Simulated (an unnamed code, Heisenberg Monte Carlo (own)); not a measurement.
**Two sublattices by hand: the ordering temperature of Mn2SnS4**

Mn2SnS4 holds two kinds of magnetic site. Work out the mean-field ordering temperature by hand from the computed couplings, and check the program's value.

Calculated with the unnamed code; LDA with U = 4 eV on Mn d; plane-wave spin-polarised DFT, collinear, default PAW files, exchange couplings from one run's states.

In doubt: couplings from runs with rigid moments are approximate, which bears on exchange couplings and what follows from them.

## 1. The structure

It takes space group P2/m (No. 10, monoclinic). The conventional cell has a = 6.191 Å, b = 3.634 Å, c = 6.794 Å, α = 90.00°, β = 106.69°, γ = 90.00°. Nearest to Mn lie 6 S at 2.46 to 2.54 Å. Nearest to Mn lie 6 S at 2.45 to 2.46 Å. Nearest to Sn lie 6 S at 2.79 to 2.80 Å. S has 3 Mn at 2.45 to 2.46 Å and 1 Sn at 2.79 Å nearest. S has 3 Mn at 2.46 to 2.54 Å and 2 Sn at 2.80 Å nearest. Farther neighbours and most contacts between anions are not listed.

## 2. Given

Contents of input.yaml:

```yaml
crystal:
  lattice:
    - [6.190609, 0.0, 0.0]
    - [0.0, 3.633654, 0.0]
    - [-1.950851, 0.0, 6.507401]
  atoms:
    - { symbol: Mn, position: [0.5, 0.0, 0.5], spin: 4.2 }
    - { symbol: Mn, position: [0.0, 0.5, 0.5], spin: 3.9 }
    - { symbol: Sn, position: [0.0, 0.0, 0.0] }
    - { symbol: S, position: [0.225117, 0.0, 0.698687] }
    - { symbol: S, position: [0.258111, 0.5, 0.284522] }
    - { symbol: S, position: [0.774883, 0.0, 0.301313] }
    - { symbol: S, position: [0.741889, 0.5, 0.715478] }
magnetization:
  spin_polarized: true
kpoints:
  mp_grid: { grid: [4, 6, 4] }
  band_path:
    path:
      - [0.0, 0.0, 0.0]
      - [0.0, 0.5, 0.0]
      - [0.0, 0.5, 0.5]
      - [0.0, 0.0, 0.5]
      - [0.0, 0.0, 0.0]
      - [-0.5, 0.0, 0.5]
      - [-0.5, 0.5, 0.5]
    npoints: 11
hamiltonian:
  xc: lda
  hubbard:
    sites: [{ species: Mn, l: d, u_eff: 4.0, starting_ns: occupation_matrices }]
    projectors: ortho-atomic
scf:
  occupations: { method: fermi_dirac, width: 0.1 }
  lower_state_search: "off"
output:
  write_bands: true
  eigenstates:
    nscf_kmesh: { grid: [6, 8, 6] }
    top_band: c68
    exchange_couplings: { magnetic: [{ species: Mn }] }
checkpoint:
  read: ground.run
```

On the command line:

```bash
dft run input.yaml --threads 4 --pin off --max-ram 8192MiB --backend cpu --events-out ev --progress --plain --runs-dir out
```

Numbers of over 12 decimals in the logs are rounded to 6 here.

What it wrote:

```text
[...]
k-point 0 ↑: bands = [... 30 lower, 4.3455, 4.8375, 6.1713, 6.2085, 6.7316, 6.9376, 7.3913, 7.5477, ... 8 higher]
  k-point 1 ↑: bands = [... 30 lower, 4.4792, 4.9835, 5.5554, 6.7221, 6.8170, 6.9398, 7.1011, 7.2747, ... 8 higher]
  k-point 2 ↑: bands = [... 30 lower, 4.5791, 5.1621, 5.3199, 6.2137, 6.7492, 6.7596, 6.9245, 8.0816, ... 8 higher]
  k-point 39 ↓: bands = [... 30 lower, 9.0738, 9.2363, 9.4432, 10.2391, 10.3131, 10.4219, 10.5791, 10.7071, ... 8 higher]
Occupation matrices written to <dir>
[key lines of the parts left out:]
SCF converged after 14 iterations
Magnetization: 8.1452 μB (38.0726 up, 29.9274 down)
Free energy (F): -17039.618336 eV
Fermi energy:    7.547851 eV
```

Run time: 16 min. Hardware: 4 threads of Arm Neoverse V2, shared host; peak memory 3.1 GiB; 62 min of CPU time.

This run about the ferromagnetic state, at constrained moments, gave the couplings below, with E = −Σ J_ij e_i·e_j over ordered pairs of unit vectors. The magnetic atoms fall into two kinds: Mn(A) (Mn1) and Mn(B) (Mn2). For one atom of each kind the table lists the shells whose term z × |J| reaches 2 % of the larger total from either end (a cut chosen so that the result stays within 4 % of the full sum); s is +1 for parallel and −1 for opposed moments in this state.

| from | to | distance (Å) | z | s | J (meV) | z s J (meV) |
| --- | --- | --- | --- | --- | --- | --- |
| Mn(A) | Mn(A) | 3.63 | 2 | +1 | 2.69 | 5.38 |
| Mn(A) | Mn(A) | 6.79 | 2 | +1 | 0.969 | 1.94 |
| Mn(A) | Mn(A) | 7.18 | 4 | +1 | -0.981 | -3.92 |
| Mn(A) | Mn(A) | 7.70 | 4 | +1 | 1.54 | 6.16 |
| Mn(A) | Mn(A) | 7.77 | 2 | +1 | 1.1 | 2.2 |
| Mn(A) | Mn(A) | 8.57 | 4 | +1 | 0.972 | 3.89 |
| Mn(A) | Mn(A) | 10.42 | 2 | +1 | 1.07 | 2.14 |
| Mn(A) | Mn(A) | 10.64 | 4 | +1 | 0.844 | 3.38 |
| Mn(A) | Mn(B) | 3.59 | 4 | +1 | 5.81 | 23.2 |
| Mn(A) | Mn(B) | 6.27 | 4 | +1 | 0.704 | 2.82 |
| Mn(A) | Mn(B) | 6.85 | 4 | +1 | 0.779 | 3.12 |
| Mn(A) | Mn(B) | 8.43 | 4 | +1 | 0.943 | 3.77 |
| Mn(A) | Mn(B) | 8.57 | 4 | +1 | 0.842 | 3.37 |
| Mn(B) | Mn(A) | 3.59 | 4 | +1 | 5.81 | 23.2 |
| Mn(B) | Mn(A) | 6.27 | 4 | +1 | 0.704 | 2.82 |
| Mn(B) | Mn(A) | 6.85 | 4 | +1 | 0.779 | 3.12 |
| Mn(B) | Mn(A) | 8.43 | 4 | +1 | 0.943 | 3.77 |
| Mn(B) | Mn(A) | 8.57 | 4 | +1 | 0.842 | 3.37 |
| Mn(B) | Mn(B) | 3.63 | 2 | +1 | 4.88 | 9.76 |
| Mn(B) | Mn(B) | 6.19 | 2 | +1 | 1.13 | 2.26 |
| Mn(B) | Mn(B) | 6.79 | 2 | +1 | 0.889 | 1.78 |
| Mn(B) | Mn(B) | 7.18 | 4 | +1 | 4.74 | 19.0 |
| Mn(B) | Mn(B) | 7.27 | 2 | +1 | 3.14 | 6.28 |
| Mn(B) | Mn(B) | 7.70 | 4 | +1 | 1.49 | 5.96 |

## 3. The molecular fields

Let m_A and m_B be the thermal means along each atom's own direction. Each pair counts twice, so an atom of kind a feels h_a = 2 Σ_b M_ab m_b, with M_ab the sum of z s J from a to the atoms of kind b. For classical unit spins m_a ≈ h_a/(3 k_BT) near the transition, so order sets in where k_BT = (2/3) λ, with λ the largest eigenvalue of M.

| M (meV) | to Mn(A) | to Mn(B) |
| --- | --- | --- |
| from Mn(A) | 21.16 | 36.31 |
| from Mn(B) | 36.31 | 45.00 |

λ = (M_AA + M_BB)/2 + √[((M_AA − M_BB)/2)² + M_AB M_BA] = 33.08 + √[(-11.92)² + 1319] = 71.3 meV, so T = 2 × 71.30 / (3 × 0.08617) = 552 K. The program, with all shells, gives 561 K.

## 4. Summary of results

| Quantity | Value |
| --- | --- |
| largest eigenvalue of M | 71.3 meV |
| mean-field temperature by hand | 552 K |
| mean-field temperature of the program | 561 K |

**Reading.** The 2 × 2 matrix gives a mean-field temperature of 552 K, 1.7 % from the program's value. The eigenvector has m_B/m_A = 1.4: just below the transition Mn(B) carries the larger order. With fluctuations the other estimates are 475 K by Tyablikov, 451 K by Monte Carlo (own code), smoothed heat-capacity peak and 498 K by its susceptibility peak.

What this leaves open: On simple test lattices, Monte Carlo cells of this size put the heat-capacity peak about 5 % under the transition. Couplings at another state differ pair by pair by 41 % of their summed size (both at rigid moments); this tests the other formula, not the couplings tabled. In sibling runs with other settings (the kind of rotation and strain; 7 of 7 at rigid moments) the mean-field temperature, where this order stays the lowest by its couplings, runs from 477 to 530 K. This exercise is set only for crystals whose listed pairs give the program's mean-field value within 4 %, so that agreement is no test of the method. Temperatures are for classical spins of fixed length. The cell is a computed entry of a database, at its computed volume; whether it is the phase that this substance takes at low temperature was not checked, so the results belong to this structure alone. The program's own search for lower states was off in the run that this rests on. This state has no gap, for one spin at least. Whether the real crystal is a metal was not checked: correlation or a distortion that this level or cell lacks can open a gap in such compounds, and a U can create order in a metal.

[Logs and program files are shortened in this print: banners, set-up blocks, solver, clock and traceback lines can be left out without a mark of their own.]

[Logs are printed without paths, hosts, clocks, repeated set-up lines and the standing remarks that a program may print on its own settings, such as how far it seeks lower states.]

[Hosts, paths, dates, database ids (printed as entryN), source tags and the programs' standing remarks are cut or masked in the printed files.]

[Where a cell is said to come from a database of computed structures, the database is the Materials Project.]
